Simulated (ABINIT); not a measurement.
## A GW chain in ABINIT: NaCoO2 (R-3m)

Wanted: ground state, empty states, screening and self-energy for NaCoO2 (R-3m).

Calculated with ABINIT 10.8.3; PBEsol and many-body steps on it, plane waves.

## 1. The starting structure

The structure is trigonal, space group R-3m (No. 166). Conventional cell: a = 2.881 Å, b = 2.881 Å, c = 15.440 Å, α = 90.00°, β = 90.00°, γ = 120.00°. Nearest to Na lie 6 O at 2.30 Å. Nearest to Co lie 6 O at 1.93 Å. Nearest to O lie 3 Co at 1.93 Å and 3 Na at 2.30 Å. Farther neighbours and most contacts between anions are not listed.

The cell and positions are those that the Materials Project relaxed with its own functionals (PBE, PBE+U or r2SCAN), kept fixed.

## 2. Ground state

This step: ABINIT 10.8.3; DFT, PBEsol, plane waves, norm-conserving pseudopotentials.

The ground-state density comes first.

Input file run.abi:

```
acell 3*1.0 Angstrom
rprim 
  1.440684582185 0.831779631315 5.146655142004
  -1.440684582185 0.831779631315 5.146655142004
  0.000000000000 -1.663559262711 5.146655141991
ntypat 3
znucl 11 27 8
natom 4
typat 1 2 3 3
xred 
  0.000000000000 0.000000000000 0.000000000000
  0.500000000000 0.500000000000 0.500000000000
  0.230592940000 0.230592940000 0.230592940000
  0.769407060000 0.769407060000 0.769407060000
pp_dirpath "pseudos"
pseudos "Na.upf, Co.upf, O.upf"
ecut 42
ngkpt 8 8 8
nshiftk 1
shiftk 0 0 0
kptopt 1
chksymbreak 0
nband 25
occopt 1
tolvrs 1e-10
nstep 60
prtwf 0
optforces 0
optstress 0
indata_prefix "in"
outdata_prefix "out"
tmpdata_prefix "tmp"
```

The run is started by

```bash
$ OMP_NUM_THREADS=1 mpirun -n 4 abinit run.abi > log
```

Numbers of over 12 decimals in the logs are rounded to 6 here.

Output:

```text
.Version 10.8.3 of ABINIT. v10.8.2 released Aug 2026.

 Symmetries : space group R-3 m (#166); Bravais hR (rhombohedral)
================================================================================
 Values of the parameters that define the memory need of the present run
     intxc =       0    ionmov =       0      iscf =       7    lmnmax =       6
     lnmax =       6     mgfft =      60  mpssoang =       3    mqgrid =    3001
     natom =       4  nloc_mem =       1    nspden =       1   nspinor =       1
    nsppol =       1      nsym =      12    n1xccc =    2501    ntypat =       3
    occopt =       1   xclevel =       2
-    mband =          25        mffmem =           1         mkmem =          17
       mpw =        3260          nfft =      216000          nkpt =          65
================================================================================
  Rough estimation (10% accuracy) of disk space for files :
================================================================================

--------------------------------------------------------------------------------
------------- Echo of variables that govern the present computation ------------
--------------------------------------------------------------------------------
 -outvars: echo values of preprocessed input variables --------
            acell      1.8897261259E+00  1.8897261259E+00  1.8897261259E+00 Bohr

      chksymbreak           0
             ecut      4.20000000E+01 Hartree
-          fftalg         312

              ixc     -116133
              kpt      0.00000000E+00  0.00000000E+00  0.00000000E+00
                       1.25000000E-01  0.00000000E+00  0.00000000E+00
                       2.50000000E-01  0.00000000E+00  0.00000000E+00
                       3.75000000E-01  0.00000000E+00  0.00000000E+00
                       5.00000000E-01  0.00000000E+00  0.00000000E+00
                       1.25000000E-01  1.25000000E-01  0.00000000E+00
                       2.50000000E-01  1.25000000E-01  0.00000000E+00
                       3.75000000E-01  1.25000000E-01  0.00000000E+00
                       5.00000000E-01  1.25000000E-01  0.00000000E+00
   [... 39 further rows ...]
                       5.00000000E-01  2.50000000E-01  2.50000000E-01
                      -3.75000000E-01  2.50000000E-01  2.50000000E-01
                       outvar_i_n : Printing only first  50 k-points.
         kptrlatt        8    0    0      0    8    0      0    0    8
          kptrlen      4.35599887E+01
P           mkmem          17
            natom           4
            nband          25
            ngfft          60      60      60
             nkpt          65
            nstep          60
             nsym          12
           ntypat           3
              occ      2.000000  2.000000  2.000000  2.000000  2.000000  2.000000
                       2.000000  2.000000  2.000000  2.000000  2.000000  2.000000
                       2.000000  2.000000  2.000000  2.000000  2.000000  2.000000
                       2.000000  0.000000  0.000000  0.000000  0.000000  0.000000
                       0.000000
        optforces           0
        optstress           0
            prtwf           0
            rprim      1.4406845822E+00  8.3177963131E-01  5.1466551420E+00
[...]
spgroup         166

           tolvrs      1.00000000E-10

             xred      0.0000000000E+00  0.0000000000E+00  0.0000000000E+00
[...]
znucl       11.00000   27.00000    8.00000

================================================================================

 chkinp: Checking input parameters for consistency.

================================================================================
== DATASET  1 ==================================================================
-   mpi_nproc: 4, omp_nthreads: 1 (-1 if OMP is not activated)

--- !DatasetInfo
iteration_state: {dtset: 1, }
dimensions: {natom: 4, nkpt: 65, mband: 25, nsppol: 1, nspinor: 1, nspden: 1, mpw: 3260, }
cutoff_energies: {ecut:  42.0, pawecutdg:  -1.0, }
electrons: {nelect:   3.80000000E+01, charge:   0.00000000E+00, occopt:   1.00000000E+00, tsmear:   1.00000000E-02, }

 Real(R)+Recip(G) space primitive vectors, cartesian coordinates (Bohr,Bohr^-1):
 R(1)=  2.7224993  1.5718357  9.7257687  G(1)=  0.1836548  0.1060331  0.0342732
 R(2)= -2.7224993  1.5718357  9.7257687  G(2)= -0.1836548  0.1060331  0.0342732
 R(3)=  0.0000000 -3.1436714  9.7257687  G(3)=  0.0000000 -0.2120663  0.0342732
 Unit cell volume ucvol=  2.4971815E+02 bohr^3
 Angles (23,13,12)=  3.08952845E+01  3.08952845E+01  3.08952845E+01 degrees

 getcut: wavevector=  0.0000  0.0000  0.0000  ngfft=  60  60  60
         ecut(hartree)=     42.000   => boxcut(ratio)=   2.01253

--- Pseudopotential description ------------------------------------------------
- Na Generated using ONCVPSP code by D. R. Hamann
- 11.00000   9.00000  180301                  znucl, zion, pspdat
12 -116133 1 -1 2016                          pspcod,pspxc,lmax,lloc,mmax
     nproj     2     2     0
  pspatm : epsatm=    9.32918808
         --- l  ekb(1:nproj) -->
[...]
pspatm: atomic psp has been read  and splines computed

- Co Generated using ONCVPSP code by D. R. Hamann
- 27.00000  17.00000  180301                  znucl, zion, pspdat
12 -116133 2 -1 1388                          pspcod,pspxc,lmax,lloc,mmax
     nproj     2     2     2
  pspatm : epsatm=   18.79313339
         --- l  ekb(1:nproj) -->
[...]
pspatm: atomic psp has been read  and splines computed

- O Generated using ONCVPSP code by D. R. Hamann
-  8.00000   6.00000  180301                  znucl, zion, pspdat
12 -116133 2 -1 936                           pspcod,pspxc,lmax,lloc,mmax
     nproj     2     2     1
  pspatm : epsatm=    6.22910120
         --- l  ekb(1:nproj) -->
[...]
2   -1.335834
 pspatm: atomic psp has been read  and splines computed

   1.54205991E+03                                ecore*ucvol(ha*bohr**3)
--------------------------------------------------------------------------------

_setup2: Arith. and geom. avg. npw (full set) are    3246.619    3246.600

================================================================================

--- !BeginCycle
iteration_state: {dtset: 1, }
solver: {iscf: 7, nstep: 60, nline: 4, wfoptalg: 0, }
tolerances: {tolvrs: 1.00E-10, }

     iter   Etot(hartree)      deltaE(h)  residm     vres2
 ETOT  1  -230.88798539683    -2.309E+02 3.726E-01 3.517E+03
 ETOT  2  -227.86372892368     3.024E+00 2.847E-02 5.863E+04
 ETOT  3  -231.44750910998    -3.584E+00 2.143E-02 2.422E+02
 ETOT  4  -231.45718250890    -9.673E-03 3.191E-02 2.051E+02
 ETOT  5  -231.46335062044    -6.168E-03 4.303E-03 4.730E+00
 ETOT  6  -231.46361410128    -2.635E-04 2.501E-03 1.811E-01
 ETOT  7  -231.46361131990     2.781E-06 1.970E-03 8.751E-02
 ETOT  8  -231.46362918882    -1.787E-05 1.573E-03 8.756E-03
 ETOT  9  -231.46362962308    -4.343E-07 1.354E-03 1.526E-04
 ETOT 10  -231.46362963152    -8.444E-09 1.619E-03 1.030E-05
 ETOT 11  -231.46362963211    -5.882E-10 5.569E-04 2.771E-07
 ETOT 12  -231.46362963213    -1.617E-11 5.145E-04 4.485E-08
 ETOT 13  -231.46362963212     2.075E-12 2.547E-04 2.920E-09
 ETOT 14  -231.46362963213    -4.945E-12 2.504E-04 4.059E-11

 At SCF step   14       vres2   =  4.06E-11 < tolvrs=  1.00E-10 =>converged.

--- !ResultsGS
iteration_state: {dtset: 1, }
comment   : Summary of ground state results
lattice_vectors:
- [  2.7224993,   1.5718357,   9.7257687, ]
- [ -2.7224993,   1.5718357,   9.7257687, ]
- [  0.0000000,  -3.1436714,   9.7257687, ]
lattice_lengths: [  10.22122,   10.22122,   10.22122, ]
lattice_angles: [ 30.895,  30.895,  30.895, ] # degrees, (23, 13, 12)
lattice_volume:   2.4971815E+02
convergence: {deltae: -4.945E-12, res2:  4.059E-11, residm:  2.504E-04, diffor:  0.000E+00, }
etotal    :  -2.31463630E+02
entropy   :   0.00000000E+00
fermie    :   2.48434132E-01
cartesian_stress_tensor: null
pressure_GPa: null
xred      :
- [  0.0000E+00,   0.0000E+00,   0.0000E+00, Na]
- [  5.0000E-01,   5.0000E-01,   5.0000E-01, Co]
- [  2.3059E-01,   2.3059E-01,   2.3059E-01,  O]
- [  7.6941E-01,   7.6941E-01,   7.6941E-01,  O]
cartesian_forces: null
force_length_stats: {min: null, max: null, mean: null, }

 Integrated electronic density in atomic spheres:
 ------------------------------------------------
 Atom  Sphere_radius  Integrated_density
[...]
4        2.00000          6.23128427
================================================================================

 ----iterations are completed or convergence reached----

 Mean square residual over all n,k,spin=   43.900E-08; max=  25.036E-05
 reduced coordinates (array xred) for    4 atoms
       0.000000000000      0.000000000000      0.000000000000
       0.500000000000      0.500000000000      0.500000000000
       0.230592940000      0.230592940000      0.230592940000
       0.769407060000      0.769407060000      0.769407060000
 rms dE/dt=  0.0000E+00; max dE/dt=  0.0000E+00; dE/dt below (all hartree)
    1       0.000000000000      0.000000000000      0.000000000000
    2       0.000000000000      0.000000000000      0.000000000000
    3       0.000000000000      0.000000000000      0.000000000000
    4       0.000000000000      0.000000000000      0.000000000000

 cartesian coordinates (angstrom) at end:
    1      0.000000     0.000000     0.000000
    2     -0.000000    -4.05e-11     7.719983
    3     -0.000000    -1.868e-11     3.560347
    4      0.000000    -6.232e-11    11.879618
 length scales=  1.889726125908  1.889726125908  1.889726125908 bohr
              =  1.000000000000  1.000000000000  1.000000000000 angstroms
 prteigrs : about to open file out_EIG
 Fermi (or HOMO) energy (hartree) =   0.24843   Average Vxc (hartree)=  -0.44621
 Eigenvalues (hartree) for nkpt=  65  k points:
 kpt#   1, nband= 25, wtk=  0.00195, kpt=  0.0000  0.0000  0.0000 (reduced coord)
  -3.23777   -1.89382   -1.89382   -1.89034   -1.62661   -0.60586   -0.59766   -0.59766
  -0.48797   -0.41578   -0.00593    0.04806    0.04806    0.15266    0.16235    0.16235
   0.20534    0.20534    0.24111    0.31624    0.31624    0.38700    0.53731    0.61455
   0.87919
 prteigrs : prtvol=0 or 1, do not print more k-points.

--- !EnergyTerms
iteration_state     : {dtset: 1, }
comment             : Components of total free energy in Hartree
kinetic             :  1.17608001757406E+02
hartree             :  7.42044392558951E+01
xc                  : -4.28557003701401E+01
Ewald energy        : -1.35462547865735E+02
psp_core            :  6.17520152246808E+00
local_psp           : -2.12204631433492E+02
non_local_psp       : -3.89283924985319E+01
total_energy        : -2.31463629632129E+02
total_energy_eV     : -6.29844622781657E+03
band_energy         : -2.42384084494658E+01

== END DATASET(S) ==============================================================
================================================================================

 -outvars: echo values of variables after computation  --------
           etotal     -2.3146362963E+02
            nband          25
             nkpt          65
          spgroup         166
 [... the other variables as echoed above ...]

 Calculation completed.
```

Wall time 65 s (4 MPI ranks of AMD EPYC 9R45, shared host); peak memory 0.56 GiB; 4.3 min of CPU time.

Numbers from this step:

| Property | Result |
| --- | --- |
| total energy | -6298.4462 eV |
| gap | 0.7676 eV |
| k of the valence top | 0.5, 0.375, 0.375 |
| k of the conduction bottom | 0.5, 0.25, 0.25 |
| least direct gap | 0.7864 eV |

The gap is indirect, with the least direct gap 0.019 eV higher.

(Part 1 of 3 ends here.)

[Paths, hosts, dates, memory and timing lines, banners, echoed tables and standing remarks are left out of the program output.]

[Logs are printed without paths, hosts, clocks, repeated set-up lines and the standing remarks that a program may print on its own settings, such as how far it seeks lower states.]

[Runs of the session that timed out or met a known fault of the program may be left out.]

[Hosts, paths, dates, database ids (printed as entryN), source tags and the programs' standing remarks are cut or masked in the printed files.]

[G0W0 gaps are taken among the corrected bands and points alone; a level outside them can change the order at an edge.]

[Where the unnamed code stands beside ABINIT at settings called matched, ABINIT's density can come from a denser mesh and the files from another edition; pairs whose starting gaps differed by over 0.03 eV were left out, so agreement reads better than it is.]
